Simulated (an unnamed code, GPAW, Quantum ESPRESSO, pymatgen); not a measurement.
# YRh2: a ladder of relaxations against experiment

The experiment: a structure determination of YRh2 (Zeitschrift fuer Metallkunde 64 197 1973; from the Crystallography Open Database) gives coordinates of symmetry Fd-3m and, in the standard setting, a = 7.4980 Å; the temperature isn't stated. Of 2 other database entries left by a screen for date, conditions and known doubts (one for each paper, copies merged, outliers from papers on other subjects dropped), 1 agrees within 0.3 % on the edges; their volumes differ by -1.6 to -0.4 %. The calculations give a static lattice, without the thermal and zero-point expansion that the measured cell holds, so a cell somewhat smaller than measured can be the better one. How near does each level of theory come, and at what cost?

Program: the unnamed code. Level of theory: plane-wave DFT, scalar-relativistic, without spin-orbit coupling; levels PBEsol, LDA, r2SCAN, r2SCAN+rVV10 and PBEsol-D3(BJ), program as each step says. Results are calculated unless marked as measured.

Report form: the programs' logs are mostly left out.

## Step 1: The starting structure

Symmetry: Fd-3m, No. 227, cubic system. Conventional cell: a = 7.498 Å, b = 7.498 Å, c = 7.498 Å, α = 90.00°, β = 90.00°, γ = 90.00°. Nearest to Y lie 12 Rh at 3.11 Å and 4 Y at 3.25 Å. Rh has 6 Rh at 2.65 Å and 6 Y at 3.11 Å nearest. Farther neighbours are not listed.

Coordinates:

```cif
data_structure
_symmetry_space_group_name_H-M 'P 1'
_symmetry_Int_Tables_number 1
_cell_length_a 5.3019
_cell_length_b 5.3019
_cell_length_c 5.3019
_cell_angle_alpha 60.000
_cell_angle_beta 60.000
_cell_angle_gamma 60.000
_cell_volume 105.38
loop_
_atom_site_label
_atom_site_type_symbol
_atom_site_fract_x
_atom_site_fract_y
_atom_site_fract_z
_atom_site_occupancy
Y1 Y 0.00000 0.00000 0.00000 1
Y2 Y 0.25000 0.25000 0.25000 1
Rh3 Rh 0.62500 0.62500 0.62500 1
Rh4 Rh 0.12500 0.62500 0.62500 1
Rh5 Rh 0.62500 0.62500 0.12500 1
Rh6 Rh 0.62500 0.12500 0.62500 1
```

## Step 2: PBEsol, the base run

PBEsol is the base level; it sets the cell against which the other runs are read. The cutoff is 420 eV.

The input, input.yaml:

```yaml
crystal:
  lattice:
    - [0.0, 3.749, 3.749]
    - [3.749, 0.0, 3.749]
    - [3.749, 3.749, 0.0]
  atoms:
    - { symbol: "Y", position: [0.0, 0.0, 0.0] }
    - { symbol: "Y", position: [0.25, 0.25, 0.25] }
    - { symbol: Rh, position: [0.625, 0.625, 0.625] }
    - { symbol: Rh, position: [0.125, 0.625, 0.625] }
    - { symbol: Rh, position: [0.625, 0.625, 0.125] }
    - { symbol: Rh, position: [0.625, 0.125, 0.625] }
kpoints:
  mp_grid: { grid: [8, 8, 8] }
scf:
  occupations: { method: fermi_dirac, width: 0.05 }
hamiltonian:
  xc: pbesol
  pseudopotentials: { kind: paw, paw: { folder: soft_1 }, xc_functional: pbe }
relax:
  f_tol: 0.01
  max_steps: 60
  cell: { stress_tol: 0.02 }
output:
  forces: true
  stress: true
  write_density: true
  write_potential: true
  elf: true
  volumetric_format: npy
```

On the command line:

```
$ dft run input.yaml --threads 4 --pin off --max-ram 10240MiB --backend cpu --events-out ev --progress --plain --runs-dir out
```

Wall time 13 s (4 threads of Arm Neoverse V1, shared host); peak memory 0.46 GiB.

The PAW files were generated with PBE; the program regenerates their frozen core and local potential for this functional.

Relaxation path:

| step | energy less that of the first step (eV) | largest force component (eV/Å) | pressure (GPa) | volume (Å³) |
| --- | --- | --- | --- | --- |
| 1 | 0.0000 | 0.0000 | -3.55 | 105.38 |
| 2 | 0.0137 | 0.0000 | 4.92 | 100.40 |
| 3 | -0.0261 | 0.0000 | -0.18 | 103.24 |
| 4 | -0.0262 | 0.0000 | 0.01 | 103.12 |
| 5* | -0.0255 | 0.0000 | 0.01 | 103.12 |

Relaxation steps marked * repeat the geometry before them on a plane-wave basis chosen anew for their cell, so energy and pressure can jump there. Relaxation step 2 was tried and not accepted.

Forces are held to the 48 operations that the run works with; a distortion that breaks them can't arise in this run.

| conventional cell, symmetrised | before | after | change |
| --- | --- | --- | --- |
| a (Å) | 7.498 | 7.444 | -0.7 % |
| b (Å) | 7.498 | 7.444 | -0.7 % |
| c (Å) | 7.498 | 7.444 | -0.7 % |
| volume (Å³/atom) | 17.56 | 17.19 | -2.1 % |

The relaxed structure:

```
Y Rh
1.0
     0.00000    3.72200    3.72200
     3.72200    0.00000    3.72200
     3.72200    3.72200    0.00000
Y Rh
2 4
Cartesian
  0.0000 0.0000 0.0000
  1.8610 1.8610 1.8610
  4.6525 4.6525 4.6525
  4.6525 2.7915 2.7915
  2.7915 2.7915 4.6525
  2.7915 4.6525 2.7915
```

Conventional cell: a = 7.4440 Å (-0.72 %); volume 17.187 Å³ an atom.

PBEsol: volume error -2.1 %.

ELF in the ac plane of a cell with a along [110], b along [-110] and c along [001] of the cube at fractional y = 0.000, with atoms of Y and Rh within 0.2 Å of it. It is the smooth field of the valence electrons, not physical close to the nuclei.

Values, 11 rows by 16 columns, each cell a mean:
```
0.28 0.27 0.26 0.21 0.20 0.24 0.27 0.28 0.28 0.27 0.26 0.21 0.20 0.24 0.27 0.28
0.27 0.29 0.19 0.56 0.64 0.26 0.26 0.28 0.27 0.29 0.19 0.56 0.64 0.26 0.26 0.28
0.31 0.26 0.36 0.76 0.69 0.53 0.21 0.32 0.31 0.26 0.36 0.76 0.69 0.53 0.21 0.32
0.22 0.12 0.22 0.72 0.77 0.35 0.10 0.19 0.22 0.12 0.22 0.72 0.77 0.35 0.10 0.19
0.77 0.36 0.10 0.20 0.21 0.12 0.21 0.74 0.77 0.36 0.10 0.20 0.21 0.12 0.21 0.74
0.69 0.53 0.21 0.32 0.31 0.26 0.36 0.75 0.69 0.53 0.21 0.32 0.31 0.26 0.36 0.75
0.65 0.24 0.26 0.28 0.28 0.28 0.20 0.57 0.65 0.24 0.26 0.28 0.28 0.28 0.20 0.57
0.20 0.25 0.27 0.28 0.28 0.27 0.25 0.21 0.20 0.25 0.27 0.28 0.28 0.27 0.25 0.21
0.28 0.45 0.48 0.28 0.26 0.42 0.50 0.30 0.28 0.45 0.48 0.28 0.26 0.42 0.50 0.30
0.29 0.65 0.70 0.36 0.29 0.64 0.70 0.36 0.29 0.65 0.70 0.36 0.29 0.64 0.70 0.36
0.26 0.43 0.49 0.29 0.28 0.45 0.47 0.27 0.26 0.43 0.49 0.29 0.28 0.45 0.47 0.27
```
Columns run along a (10.5 Å), rows up along c (7.4 Å), edges of the conventional cell, whose origin can differ from the input's. Atoms in or near the plane, at fractional coordinates: Y at (0.00, 0.50), Y at (0.50, 0.50), Y at (0.25, 0.75), Y at (0.75, 0.75), Rh at (0.12, 0.13), Rh at (0.62, 0.13), Rh at (0.37, 0.13), Rh at (0.88, 0.13).

Electrostatic potential energy in the ac plane of a cell with a along [110], b along [-110] and c along [001] of the cube at fractional y = 0.000, with atoms of Y and Rh within 0.2 Å of it. With pseudopotentials it is smooth inside the atoms' cores, unlike the true potential.

Ten even steps from '_' (-51 eV) to '@' (20 eV), each cell a mean:
```
@@@@@@@@@@@@@@@@@@@@@@@@@@@@@@@@@@@@@@@@@@@@@@@@@@@@@@@@@@@@
@@@@@@@@@@@@@@@@@@@@@@@@@@@@@@@@@@@@@@@@@@@@@@@@@@@@@@@@@@@@
@@@@@@@@@@%%##****%%@@@@@@@@@@@@@@@@@@@@%%##****%%@@@@@@@@@@
@@@@@@@@@@**--::--++%%@@@@@@@@@@@@@@@@@@**--::--++%%@@@@@@@@
@@@@@@@@%%++::....--##@@@@@@@@@@@@@@@@%%++::....--##@@@@@@@@
@@@@@@@@%%++::....--##@@@@@@@@@@@@@@@@%%++::....--##@@@@@@@@
@@@@@@@@%%**--::::++%%@@@@@@@@@@@@@@@@%%**--::::++%%@@@@@@@@
##%%%%@@@@%%##****##%%@@@@%%####%%%%@@@@%%##****##%%@@@@%%##
--==##%%@@@@@@%%@@@@@@@@%%++----==##%%@@@@@@%%@@@@@@@@%%++--
..::++%%@@@@@@@@@@@@@@@@##--....::++%%@@@@@@@@@@@@@@@@##--..
..::++%%@@@@@@@@@@@@@@@@##--....::++%%@@@@@@@@@@@@@@@@##--..
::--**%%@@@@@@@@@@@@@@@@##==::::--**%%@@@@@@@@@@@@@@@@##==::
++**%%@@@@@@@@@@@@@@@@@@@@##++++**%%@@@@@@@@@@@@@@@@@@@@##++
%%%%@@@@@@@@@@@@@@@@@@@@@@@@%%%%%%@@@@@@@@@@@@@@@@@@@@@@@@%%
@@@@@@@@@@@@@@@@@@@@@@@@@@@@@@@@@@@@@@@@@@@@@@@@@@@@@@@@@@@@
@@@@%%####%%@@@@@@@@####%%@@@@@@@@%%####%%@@@@@@@@####%%@@@@
@@%%++::::++%%@@@@**--::--**@@@@%%++::::++%%@@@@**--::--**@@
@@**..____..**@@%%==______==%%@@**..____..**@@%%==______==%%
@@**..____..**@@%%--______--%%@@**..____..**@@%%--______--%%
@@%%--....--%%@@@@**::__::**@@@@%%--....--%%@@@@**::__::**@@
@@@@##****##@@@@@@%%**++**%%@@@@@@##****##@@@@@@%%**++**%%@@
```
Columns run along a (10.5 Å; values clipped at the 3rd and 97th percentile), rows up along c (7.4 Å), edges of the conventional cell, whose origin can differ from the input's. Atoms in or near the plane, at fractional coordinates: Y at (0.00, 0.50), Y at (0.50, 0.50), Y at (0.25, 0.75), Y at (0.75, 0.75), Rh at (0.12, 0.13), Rh at (0.62, 0.13), Rh at (0.37, 0.13), Rh at (0.88, 0.13).

## Step 3: LDA

The local density approximation comes next; it usually gives cells that are too small.

input.yaml: that of step 2 with these lines changed.

```diff
@@ -17,3 +17,3 @@
 hamiltonian:
-  xc: pbesol
+  xc: lda
   pseudopotentials: { kind: paw, paw: { folder: soft_1 }, xc_functional: pbe }
@@ -26,5 +26 @@
   stress: true
-  write_density: true
-  write_potential: true
-  elf: true
-  volumetric_format: npy
```

Elapsed: 14 s, on 4 threads; peak memory 0.46 GiB.

Conventional cell: a = 7.3823 Å (-1.54 %); volume 16.763 Å³ an atom.

LDA: volume error -4.6 %, against -2.1 % for PBEsol; the edges move by 0.83 % at most.

## Step 4: PBEsol, fixed cell

Holding the measured cell shows how hard the functional pushes on it.

input.yaml: that of step 3 with these lines changed.

```diff
@@ -17,3 +17,3 @@
 hamiltonian:
-  xc: lda
+  xc: pbesol
   pseudopotentials: { kind: paw, paw: { folder: soft_1 }, xc_functional: pbe }
@@ -22,3 +22,2 @@
   max_steps: 60
-  cell: { stress_tol: 0.02 }
 output:
```

Wall time 2.9 s (4 threads); peak memory 0.45 GiB; 11 s of CPU time.

Fixed cell: the pressure is -3.6 GPa, so this level wants a smaller cell.

## Step 5: r2SCAN

One rung up, r2SCAN tells covalent, metallic and weak bonds apart. The cutoff is 500 eV.

input.yaml: that of step 4 with these lines changed.

```diff
@@ -17,4 +17,4 @@
 hamiltonian:
-  xc: pbesol
-  pseudopotentials: { kind: paw, paw: { folder: soft_1 }, xc_functional: pbe }
+  xc: r2scan
+  pseudopotentials: { kind: paw, paw: { folder: soft_1 } }
 relax:
@@ -22,2 +22,3 @@
   max_steps: 60
+  cell: { stress_tol: 0.02 }
 output:
```

Wall time 19 s (4 threads); peak memory 0.74 GiB; 72 s of CPU time.

The PAW files were generated with PBE; the program regenerates their frozen core for this functional.

Conventional cell: a = 7.4986 Å (+0.01 %); volume 17.568 Å³ an atom.

r2SCAN: volume error 0.0 %, against -2.1 % for PBEsol; the edges move by 0.73 % at most.

## Step 6: r2SCAN+rVV10

Semilocal functionals miss long-range dispersion, so an attractive term is added, which should shrink the cell. rVV10 is a nonlocal functional of the density, not a sum over atom pairs. The cutoff is 500 eV.

input.yaml: that of step 5 with these lines changed.

```diff
@@ -19,2 +19,3 @@
   pseudopotentials: { kind: paw, paw: { folder: soft_1 } }
+  dispersion: rvv10
 relax:
```

The job ended after 27 s (4 threads; peak memory 0.9 GiB).

Conventional cell: a = 7.4722 Å (-0.34 %); volume 17.384 Å³ an atom.

r2SCAN+rVV10: volume error -1.0 %, against 0.0 % for r2SCAN; the edges move by 0.35 % at most.

## Step 7: PBEsol-D3(BJ)

Semilocal functionals miss long-range dispersion, so an attractive term is added, which should shrink the cell.

input.yaml: that of step 6 with these lines changed.

```diff
@@ -17,5 +17,5 @@
 hamiltonian:
-  xc: r2scan
-  pseudopotentials: { kind: paw, paw: { folder: soft_1 } }
-  dispersion: rvv10
+  xc: pbesol
+  pseudopotentials: { kind: paw, paw: { folder: soft_1 }, xc_functional: pbe }
+  dispersion: d3bj
 relax:
```

The job ended after 14 s (4 threads; peak memory 0.47 GiB).

Conventional cell: a = 7.3687 Å (-1.72 %); volume 16.671 Å³ an atom.

PBEsol-D3(BJ): volume error -5.1 %, against -2.1 % for PBEsol; the edges move by 1.01 % at most.

## Step 8: PBEsol-D3(BJ) (QE, GBRV)

PBEsol-D3(BJ) is run once more in Quantum ESPRESSO, as an independent check.

The input, pw.in:

```
&control
  calculation = 'vc-relax'
  pseudo_dir = './'
  outdir = './tmp'
  disk_io = 'none'
  tstress = .true.
  tprnfor = .true.
  forc_conv_thr = 3.89e-04
  etot_conv_thr = 1.0e-4
  nstep = 60
/
&system
  ibrav = 0
  nat = 6
  ntyp = 2
  ecutwfc = 40
  ecutrho = 240
  occupations = 'smearing'
  smearing = 'fd'
  degauss = 0.00367
  vdw_corr = 'dft-d3'
  dftd3_version = 4
  dftd3_threebody = .false.
/
&electrons
  conv_thr = 3.0e-08
  mixing_beta = 0.4
  electron_maxstep = 120
/
&ions
/
&cell
  press_conv_thr = 0.15
/
ATOMIC_SPECIES
  Y 88.906 y_pbesol_v1.4.uspp.F.UPF
  Rh 102.906 rh_pbesol_v1.4.uspp.F.UPF
CELL_PARAMETERS angstrom
  0.00000000 3.74900000 3.74900000
  3.74900000 0.00000000 3.74900000
  3.74900000 3.74900000 0.00000000
ATOMIC_POSITIONS crystal
  Y 0.00000000 0.00000000 0.00000000
  Y 0.25000000 0.25000000 0.25000000
  Rh 0.62500000 0.62500000 0.62500000
  Rh 0.12500000 0.62500000 0.62500000
  Rh 0.62500000 0.62500000 0.12500000
  Rh 0.62500000 0.12500000 0.62500000
K_POINTS automatic
  8 8 8 0 0 0
```

On the command line:

```
$ OMP_NUM_THREADS=1 mpirun -n 4 pw.x -nk 4 -in pw.in > pw.x.log
```

Conventional cell: a = 7.3641 Å (-1.79 %); volume 16.640 Å³ an atom.

The last calculation, on a fresh basis, leaves -0.64 GPa. That residue limits the comparison, and a cutoff test may show a larger error.

PBEsol-D3(BJ) (QE, GBRV): volume error -5.3 %, against -5.1 % for PBEsol-D3(BJ); the edges move by 0.06 % at most.

## Step 9: Side by side

| run | Δa (%) | ΔV (%) | wall time |
| --- | --- | --- | --- |
| PBEsol | -0.72 | -2.1 | 13 s |
| LDA | -1.54 | -4.6 | 14 s |
| r2SCAN | +0.01 | 0.0 | 19 s |
| r2SCAN+rVV10 | -0.34 | -1.0 | 27 s |
| PBEsol-D3(BJ) | -1.72 | -5.1 | 14 s |
| PBEsol-D3(BJ) (QE, GBRV) | -1.79 | -5.3 | – |

The unnamed code times are on 4 threads of Arm Neoverse V1, shared host.

## Step 10: Summary of results

```
measured volume                            : 17.564 Å³ an atom
range over the levels shown, base settings : -5.1 to 0.0 %
a, r2SCAN                                  : 7.4986 Å (measured 7.4980 Å)
```

Among the levels shown here at base settings, second runs of a level in another program or with other potentials apart, nearest the measured volume is r2SCAN (0.0 %) and furthest PBEsol-D3(BJ) (-5.1 %). Thermal and zero-point motion add to the measured volume, from a few tenths of a percent in stiff or open networks to a few percent in soft salts, soft metals and crystals of the lightest elements, and a static lattice lacks it, so the fair target lies somewhat below the measured value, by an amount that wasn't calculated. The other entries differ from the reference by up to 1.6 % in volume. The order among levels that lie close together is therefore not settled, and convergence was looked at for the base level at most. PBEsol adds 2.4 points of volume to LDA, and both lie below the measurement. Dispersion changes the volume by -1.0 points in r2SCAN+rVV10 and -2.9 points in PBEsol-D3(BJ). Pairwise terms ignore metallic screening; in a metal they tend to overbind, and a gain from them may be a cancelling of errors. PBEsol-D3(BJ) (QE, GBRV) lands -0.2 points from the PBEsol-D3(BJ) run in the unnamed code; its own cutoff and mesh weren't tested. Among the unnamed-code levels shown, wall times run from 13 s (PBEsol) to 27 s (r2SCAN+rVV10); they depend on the number of relaxation steps and on a shared host as well as on the functional. The series held 17 more runs that this account leaves out, of which 6 used unsound settings on purpose. A further level at base settings is among them, so «nearest», «furthest» and the ranges hold for the levels shown alone.

[Logs are printed without paths, hosts, clocks, repeated set-up lines and the standing remarks that a program may print on its own settings, such as how far it seeks lower states.]

[Hosts, paths, dates, database ids (printed as entryN), source tags and the programs' standing remarks are cut or masked in the printed files.]

[Quantum ESPRESSO's closing line is left out.]

[This study's Quantum ESPRESSO runs used version 7.5.]
